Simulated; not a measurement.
## The self-interstitial K_i (8-fold void) in KF (Fm-3m) at charge +1

Wanted: the geometry of K_i (8-fold void) at charge +1 in KF (Fm-3m), and the states that it brings. We take a cell of 54 host atoms with 1 K put in.

Main program and level: unnamed code; plane-wave PAW DFT, PBEsol; relaxation and single points of a defect supercell at fixed charge in a uniform background.

### 1. The starting structure

The cell holds 55 atoms: 28 K and 27 F. Its edges and angles: a = 11.262 Å, b = 11.262 Å, c = 11.262 Å, α = 60.0°, β = 60.0°, γ = 60.0°. It derives from KF (space group Fm-3m). Nearest the centre at fractional (0.750, 0.750, 0.083): K55 at 0.00 Å, F54 at 2.30 Å, K49 at 2.30 Å, F32 at 2.30 Å, F44 at 2.30 Å, K13 at 2.30 Å, K37 at 2.30 Å, K51 at 2.30 Å. The cell carries charge +1.

As a file:

```xyz
55
Lattice="0.0000 7.9632 7.9632 7.9632 0.0000 7.9632 7.9632 7.9632 0.0000" Properties=species:S:1:pos:R:3 pbc="T T T"
K     0.0000    0.0000    0.0000
F     2.6544    2.6544    2.6544
K     2.6544    2.6544    0.0000
F     5.3088    5.3088    2.6544
K     5.3088    5.3088    0.0000
F     7.9632    7.9632    2.6544
K     2.6544    0.0000    2.6544
F     5.3088    2.6544    5.3088
K     5.3088    2.6544    2.6544
F     7.9632    5.3088    5.3088
K     7.9632    5.3088    2.6544
F    10.6177    7.9632    5.3088
K     5.3088    0.0000    5.3088
F     7.9632    2.6544    7.9632
K     7.9632    2.6544    5.3088
F    10.6177    5.3088    7.9632
K    10.6177    5.3088    5.3088
F    13.2721    7.9632    7.9632
K     0.0000    2.6544    2.6544
F     2.6544    5.3088    5.3088
K     2.6544    5.3088    2.6544
F     5.3088    7.9632    5.3088
K     5.3088    7.9632    2.6544
F     7.9632   10.6177    5.3088
K     2.6544    2.6544    5.3088
F     5.3088    5.3088    7.9632
K     5.3088    5.3088    5.3088
F     7.9632    7.9632    7.9632
K     7.9632    7.9632    5.3088
F    10.6177   10.6177    7.9632
K     5.3088    2.6544    7.9632
F     7.9632    5.3088   10.6177
K     7.9632    5.3088    7.9632
F    10.6177    7.9632   10.6177
K    10.6177    7.9632    7.9632
F    13.2721   10.6177   10.6177
K     0.0000    5.3088    5.3088
F     2.6544    7.9632    7.9632
K     2.6544    7.9632    5.3088
F     5.3088   10.6177    7.9632
K     5.3088   10.6177    5.3088
F     7.9632   13.2721    7.9632
K     2.6544    5.3088    7.9632
F     5.3088    7.9632   10.6177
K     5.3088    7.9632    7.9632
F     7.9632   10.6177   10.6177
K     7.9632   10.6177    7.9632
F    10.6177   13.2721   10.6177
K     5.3088    5.3088   10.6177
F     7.9632    7.9632   13.2721
K     7.9632    7.9632   10.6177
F    10.6177   10.6177   13.2721
K    10.6177   10.6177   10.6177
F    13.2721   13.2721   13.2721
K     6.6360    6.6360   11.9449
```

Screening for the image-charge correction: ε∞ = 2.02, ε0 = 6.21, from a response run on this crystal (DFPT, PBEsol) at that run's own cell.

The cell's shortest repeat is 11.3 Å.

### 2. Geometry, PBEsol

Each atom starts 0.05 Å or so off its site in a random direction: a symmetric start keeps its symmetry, and would miss off-centre moves and Jahn–Teller distortions. Forces are taken at one point at (¼, ¼, ¼). The cell holds 1 electron fewer than the neutral one, with a uniform background that keeps it neutral on the whole.

qp1.relax/input.yaml reads:

```yaml
crystal:
  lattice:
    - [0.0, 2.6544134, 2.6544134]
    - [2.6544134, 0.0, 2.6544134]
    - [2.6544134, 2.6544134, 0.0]
  atoms:
    - { symbol: K, position: [0.0, 0.0, 0.0] }
    - { symbol: F, position: [0.5, 0.5, 0.5] }
  supercell: [3, 3, 3]
  defects: [{ interstitial: { symbol: K, position: [0.75, 0.75, 0.083333] } }]
total_charge: 1
basis:
  ecutwfc: 420
  xc_grid: 2
hamiltonian:
  xc: pbesol
  pseudopotentials: { kind: paw, paw: { folder: soft_1 }, xc_functional: pbe }
kpoints:
  mp_grid: { grid: [1, 1, 1], shift: [0.25, 0.25, 0.25] }
scf:
  occupations: { method: fixed }
  max_iter: 60
output:
  forces: true
  charged_corrections: { epsilon: 2.02, static_epsilon: 6.21 }
relax:
  f_tol: 0.02
  max_steps: 80
  random_displacement: { amplitude: 0.05, seed: 7740 }
checkpoint:
  write: "../qp1.relax.run"
  compress: false
  write_wavefunctions: true
  write_every: 100000
```

Command:

```console
$ dft run input.yaml --threads 4 --pin off --max-ram 7536MiB --backend cpu --events-out ev --progress --plain --runs-dir out
```

Numbers of over 12 decimals in the logs are rounded to 6 here.

The log of the run:

```text
[... repeated set-up lines and file paths are left out, and long positions are rounded to six places ...]
Engine: dft, aarch64-unknown-linux-gnu
Pseudopotentials: kind: paw
Pseudopotential: K, paw, valence charge 9, recommended cutoff 420 eV (normal), soft_1/K.paw
Pseudopotential: F, paw, valence charge 7, recommended cutoff 420 eV (normal), soft_1/F.paw
Functional definition: PBEsol
  exchange = pbesol_x
  correlation = pbesol_c
Crystal: 55 atoms, lattice volume = 1009.949 Å³
Basis set: ecut = 420 eV, 19795 PW (Γ), exchange–correlation on 160×160×160 points (8 copies of the dense FFT grid, shifted against one another)
Bands: 275, of which v1, the nominal top of the filled ones, is band 220 counted from 1 (219 counted from 0)
Symmetry: 1 space group operations
k-points: 1
Non-local potential: K, projectors of the file, l = 0: 3, l = 1: 2, l = 2: 2
Non-local potential: F, projectors of the file, l = 0: 2, l = 1: 2, l = 2: 1
PAW form: soft (Blöchl's): semilocal exchange-correlation on the pseudo side does not see the compensation charge
PAW frozen core: K, regenerated for the run's functional, and the local potential with it (the file was generated under x = pbe(κ = 0.804, μ = 0.219515), c = pbe(β = 0.066725))
PAW frozen core: F, regenerated for the run's functional, and the local potential with it (the file was generated under x = pbe(κ = 0.804, μ = 0.219515), c = pbe(β = 0.066725))
PAW one-centre angular grid: K, 110 points (default); XC on 64 Gauss nodes
PAW one-centre angular grid: F, 110 points (default); XC on 64 Gauss nodes
Initial density: superposition of atomic densities (chi_scale 0.1, normalization cell, long waves kept (reshape's long-wave potential 0.36 eV rms))
Initial wavefunctions: pseudopotential atomic-orbital guess
Functional: x = pbesol(κ = 0.804, μ = 0.123457), c = pbesol(β = 0.046)
SCF iter   1: F=—  HF=-64232.605739 eV  |F-HF|=—  |Δ(HF+E_count)|=         —  Δρ=2.33e-1  dr2=5.90e2  ethr=3.10e-3  ⟨swp⟩=6.0  Hψ=1292  notcnv=0  defer=53
preconditioner: auto → Resta (q_TF=auto, 2.375 Å⁻¹)  ε∞=3.4  [insulator: Δε(μ)=0.064 eV  Ē_g=14.769 eV  n_scr=258 (ndim 8)  ℏωp=22.7 eV  f_vac=0.000  ε∞_Penn≈3.4]
SCF iter   2: F=—  HF=-64160.009336 eV  |F-HF|=—  |Δ(HF+E_count)|=    7.26e1  Δρ=1.28e-1  dr2=9.63e1  ethr=3.10e-3  ⟨swp⟩=6.0  Hψ=618  notcnv=0  defer=52
SCF iter   3: F=—  HF=-64135.064521 eV  |F-HF|=—  |Δ(HF+E_count)|=    2.49e1  Δρ=3.33e-2  dr2=1.09e1  ethr=3.10e-3  ⟨swp⟩=4.0  Hψ=581  notcnv=0  defer=50
SCF iter   4: F=—  HF=-64132.931660 eV  |F-HF|=—  |Δ(HF+E_count)|=    2.13e0  Δρ=1.30e-2  dr2=1.27e0  ethr=2.47e-3  ⟨swp⟩=6.0  Hψ=475  notcnv=0  defer=52
SCF iter   5: F=—  HF=-64132.987361 eV  |F-HF|=—  |Δ(HF+E_count)|=   5.57e-2  Δρ=7.82e-3  dr2=4.87e-1  ethr=2.90e-4  ⟨swp⟩=3.0  Hψ=556  notcnv=0  defer=53
SCF iter   6: F=—  HF=-64132.990949 eV  |F-HF|=—  |Δ(HF+E_count)|=   3.59e-3  Δρ=1.78e-3  dr2=2.93e-2  ethr=1.11e-4  ⟨swp⟩=4.0  Hψ=464  notcnv=0  defer=53
SCF iter   7: F=—  HF=-64133.022848 eV  |F-HF|=—  |Δ(HF+E_count)|=   3.19e-2  Δρ=4.01e-4  dr2=2.01e-3  ethr=6.65e-6  ⟨swp⟩=3.0  Hψ=394  notcnv=0  defer=53
SCF iter   8: F=—  HF=-64133.028720 eV  |F-HF|=—  |Δ(HF+E_count)|=   5.87e-3  Δρ=2.68e-4  dr2=5.38e-4  ethr=4.56e-7  ⟨swp⟩=2.0  Hψ=469  notcnv=0  defer=53
SCF iter   9: F=—  HF=-64133.028753 eV  |F-HF|=—  |Δ(HF+E_count)|=   3.33e-5  Δρ=1.01e-4  dr2=1.02e-4  ethr=1.22e-7  ⟨swp⟩=2.0  Hψ=415  notcnv=0  defer=53
SCF iter  10: F=-64133.028771 eV  HF=-64133.028771 eV  |F-HF|=7.22e-7  |Δ(HF+E_count)|=   1.77e-5  Δρ=2.13e-5  dr2=4.89e-6  ethr=2.27e-9  ⟨swp⟩=3.0  Hψ=921  notcnv=0
SCF 1 converged in 10 iterations: F = -64133.028771 eV  dr2 = 4.89e-6
  greatest PAW one-centre occupation: 0.988 electrons in one spin orbital (limit 2), on the K atom at site 54 (counted from 0), in its partial waves of l = 0
relax step   1: F+E_penalty+E_count = -64133.02877143 eV  Δ(F+E_penalty+E_count) = +0.000e0 eV  max|allowed force component| = 3.025e0 eV/Å  Δτ_max = 0.0000 Å  (10 SCF iters, dr2 threshold 1.00e-5 eV, accepted)
[... the SCF cycles and remarks between the steps are left out from here to the last step ...]
relax step   2: F+E_penalty+E_count = -64135.51063045 eV  Δ(F+E_penalty+E_count) = -2.482e0 eV  max|allowed force component| = 1.250e0 eV/Å  Δτ_max = 0.1950 Å  (6 SCF iters, dr2 threshold 1.00e-4 eV, accepted)
relax step   3: F+E_penalty+E_count = -64136.51841341 eV  Δ(F+E_penalty+E_count) = -1.008e0 eV  max|allowed force component| = 3.528e-1 eV/Å  Δτ_max = 0.2000 Å  (6 SCF iters, dr2 threshold 9.77e-5 eV, accepted)
relax step   4: F+E_penalty+E_count = -64136.64123055 eV  Δ(F+E_penalty+E_count) = -1.228e-1 eV  max|allowed force component| = 8.868e-3 eV/Å  Δτ_max = 0.1121 Å  (6 SCF iters, dr2 threshold 9.91e-6 eV, accepted)
iter 1 solved again at ethr=7.27e-10 eV; its pass at ethr=3.10e-3 eV (dr2=3.20e-6 eV) is discarded
SCF iter   1: F=—  HF=-64136.641235 eV  |F-HF|=—  |Δ(HF+E_count)|=         —  Δρ=1.95e-5  dr2=3.20e-6  ethr=7.27e-10  ⟨swp⟩=1.0  Hψ=671  notcnv=0  defer=53
SCF iter   2: F=—  HF=-64136.641230 eV  |F-HF|=—  |Δ(HF+E_count)|=   4.23e-6  Δρ=9.66e-6  dr2=1.12e-6  ethr=7.27e-10  ⟨swp⟩=2.0  Hψ=447  notcnv=0  defer=53
SCF iter   3: F=—  HF=-64136.641231 eV  |F-HF|=—  |Δ(HF+E_count)|=   9.49e-7  Δρ=5.48e-6  dr2=3.75e-7  ethr=2.54e-10  ⟨swp⟩=2.0  Hψ=419  notcnv=0  defer=53
SCF iter   4: F=-64136.641232 eV  HF=-64136.641232 eV  |F-HF|=9.42e-9  |Δ(HF+E_count)|=   4.54e-7  Δρ=9.17e-7  dr2=9.46e-9  ethr=2.27e-11  ⟨swp⟩=2.0  Hψ=860  notcnv=0
SCF 5 converged in 4 iterations: F = -64136.641232 eV  dr2 = 9.46e-9
relax step   5: F+E_penalty+E_count = -64136.64123189 eV  Δ(F+E_penalty+E_count) = -1.342e-6 eV  max|allowed force component| = 8.809e-3 eV/Å  Δτ_max = 0.0000 Å  (4 SCF iters, accepted)
NSCF: frozen V_eff on 1 k-points
the band table was solved once a step of the walk had ended and its energy, with any forces and stress, was formed, with the checks that follow a solve (1185 applications of the Hamiltonian). They found nothing against the state; [...]
SCF converged after 4 iterations
Free energy (F): -64136.641232 eV
Harris-Foulkes:  -64136.641232 eV  (|F-HF|=9.42e-9)
Internal energy: -64136.641232 eV  (E = F + TS)
E sigma→0 (E₀):  -64136.641232 eV
Fermi energy:    1.765017 eV
--- Per-component energies (eV) ---
  E_band       = -3321.516557
  E_kinetic    = 12494.790850
  E_local      = -30149.211614  (includes V_loc(G=0)·N_el)
  E_nonlocal   = 2738.110710
  E_hartree    = 10831.023154
  E_xc         = -5822.576980
  E_vxc        = -7279.162854  (∫ρ·V_xc dr)
  E_paw        = -26678.405632  (= ΣΔE_a)
  E_vpaw       = -2788.110105  (= ΣTr[D̂ρ^β])
  E_aug_tail   = 0.018701  (compensation charges beyond the density's cutoff)
  E_ewald      = -27554.557162
  E_core_change = 4.166740  (= ΣΔE_core)
  E_smearing   = -0.000000  (= −TS)
  E_closure    = 0.000000  (closes the sum)
  E_deformation_potential = 13.448881  (in the stress; not in F)
  Σ components = -64136.641232   (vs F -64136.641232, Δ=0.00e0)
--- Forces (eV/Å), atoms counted from 1 ---
  atom   1  K     -0.00127103    -0.00146789     0.00183119
  atom   2  F     -0.00108472     0.00103472    -0.00160606
  [... 10 atoms left out ...]
  atom  13  K     -0.00219685     0.00253074     0.00295356
  [... 18 atoms left out ...]
  atom  32  F     -0.00090474     0.00252366     0.00390704
  [... 4 atoms left out ...]
  atom  37  K      0.00130176     0.00064971     0.00287401
  [... 6 atoms left out ...]
  atom  44  F      0.00297611    -0.00127625     0.00150439
  [... 3 atoms left out ...]
  atom  48  F     -0.00241670    -0.00102251     0.00057479
  atom  49  K     -0.00250121    -0.00042544    -0.00006605
  atom  50  F     -0.00155315    -0.00563172    -0.00357693
  atom  51  K      0.00227608     0.00371948    -0.00145959
  [... 2 atoms left out ...]
  atom  54  F      0.00294299     0.00303840    -0.00159902
  atom  55  K     -0.00880925     0.00031946    -0.00528668
  max |Σ_I F_I| component: 1.21e-5 eV/Å
--- Charged-cell corrections in eV (Makov–Payne, q = +1.000 e, ε = 6.210) ---
  F (periodic)     = -64136.641232  (uncorrected; the corrections below are reported, never added to it)
  E_corr1          = +0.333762  (monopole, q²α_M/2εL)
  F Makov-Payne    = -64136.307470  (F + E_corr1; no measured alignment; for a localised charge, not one spread in a band: unchecked)
  no potential alignment in this run, which stands beside a crystal: run the host's input off dft write-host-input, and read the two finished runs by dft place-levels (neither reads a slab, a wire or a sheet, whose cell leaves a vacuum)
--- Band table (eV) ---
  k-point 0: bands = ["-25.0814", "-24.7002", "-24.6910", "-24.6885", [... 267 left out ...] "12.3252", "12.3810", "12.5393", "12.5399"]
--- Relaxed structure (5 steps of the walk, 5 accepted, 0 SCFs on fresh bases) ---
  F+E_penalty+E_count = -64136.64123189 eV   max|allowed force component| = 8.809e-3 eV/Å
  atoms:
    - { symbol: K, position: [0.002144, 0.001773, -0.000900] }
    - { symbol: F, position: [0.167256, 0.167259, 0.165530] }
    [... 10 atoms left out ...]
    - { symbol: K, position: [0.052374, 0.648512, -0.017673] }
    [... 18 atoms left out ...]
    - { symbol: F, position: [0.492654, 0.835186, 0.168794] }
    [... 4 atoms left out ...]
    - { symbol: K, position: [0.648609, 0.052896, -0.018233] }
    [... 6 atoms left out ...]
    - { symbol: F, position: [0.835240, 0.493273, 0.168467] }
    [... 3 atoms left out ...]
    - { symbol: F, position: [0.834846, 0.496482, 0.830135] }
    - { symbol: K, position: [0.649094, 0.648760, -0.017317] }
    - { symbol: F, position: [0.836034, 0.835294, 0.169047] }
    - { symbol: K, position: [0.648845, 0.648509, 0.385702] }
    [... 2 atoms left out ...]
    - { symbol: F, position: [0.835304, 0.835430, 0.826035] }
    - { symbol: K, position: [0.749741, 0.750569, 0.083148] }
```

The job ended after 63 s (4 threads of Arm Neoverse V1, shared host; peak memory 1.8 GiB; 4 min of CPU time).

Relaxation path:

```
step  energy less that of the first step (eV)  largest force component (eV/Å)
   1                                   0.0000                          3.0249
   2                                  -2.4819                          1.2503
   3                                  -3.4896                          0.3528
   4                                  -3.6125                          0.0089
   5                                  -3.6125                          0.0088
```

The atoms that moved most (Å, from the sites as typed, ahead of the random displacement, the mean shift of all atoms taken out):

| atom | dx | dy | dz | length |
| --- | --- | --- | --- | --- |
| K37 | 0.281 | -0.285 | 0.282 | 0.490 |
| K51 | 0.278 | 0.279 | -0.282 | 0.484 |
| K13 | -0.280 | 0.280 | 0.277 | 0.483 |
| K49 | -0.275 | -0.274 | -0.278 | 0.478 |
| F50 | 0.040 | 0.044 | 0.042 | 0.073 |
| F32 | 0.037 | -0.038 | -0.039 | 0.066 |
| F54 | -0.036 | -0.039 | 0.037 | 0.065 |
| F44 | -0.034 | 0.033 | -0.034 | 0.058 |

The largest force component ends at 0.0088 eV/Å, within the tolerance of 0.02 eV/Å. The energy fell by 3.61 eV, counted from the randomly displaced start.

Neighbours of K55 at the end:

| atom | distance (Å) |
| --- | --- |
| F50 | 2.362 |
| F32 | 2.364 |
| F54 | 2.364 |
| F44 | 2.366 |
| K37 | 2.780 |
| K51 | 2.782 |
| K13 | 2.783 |
| K49 | 2.785 |

(Continued in part 2 of 2.)

[Logs are printed without paths, hosts, clocks, repeated set-up lines and the standing remarks that a program may print on its own settings, such as how far it seeks lower states.]

[Hosts, paths, dates, database ids (printed as entryN), source tags and the programs' standing remarks are cut or masked in the printed files.]

[A defect's name tells the site on which it was built; relaxed atoms can leave that site.]

[For some hosts the program warned that the k-mesh of the response run may be too coarse for force constants and the static dielectric constant; such warnings are not shown here.]
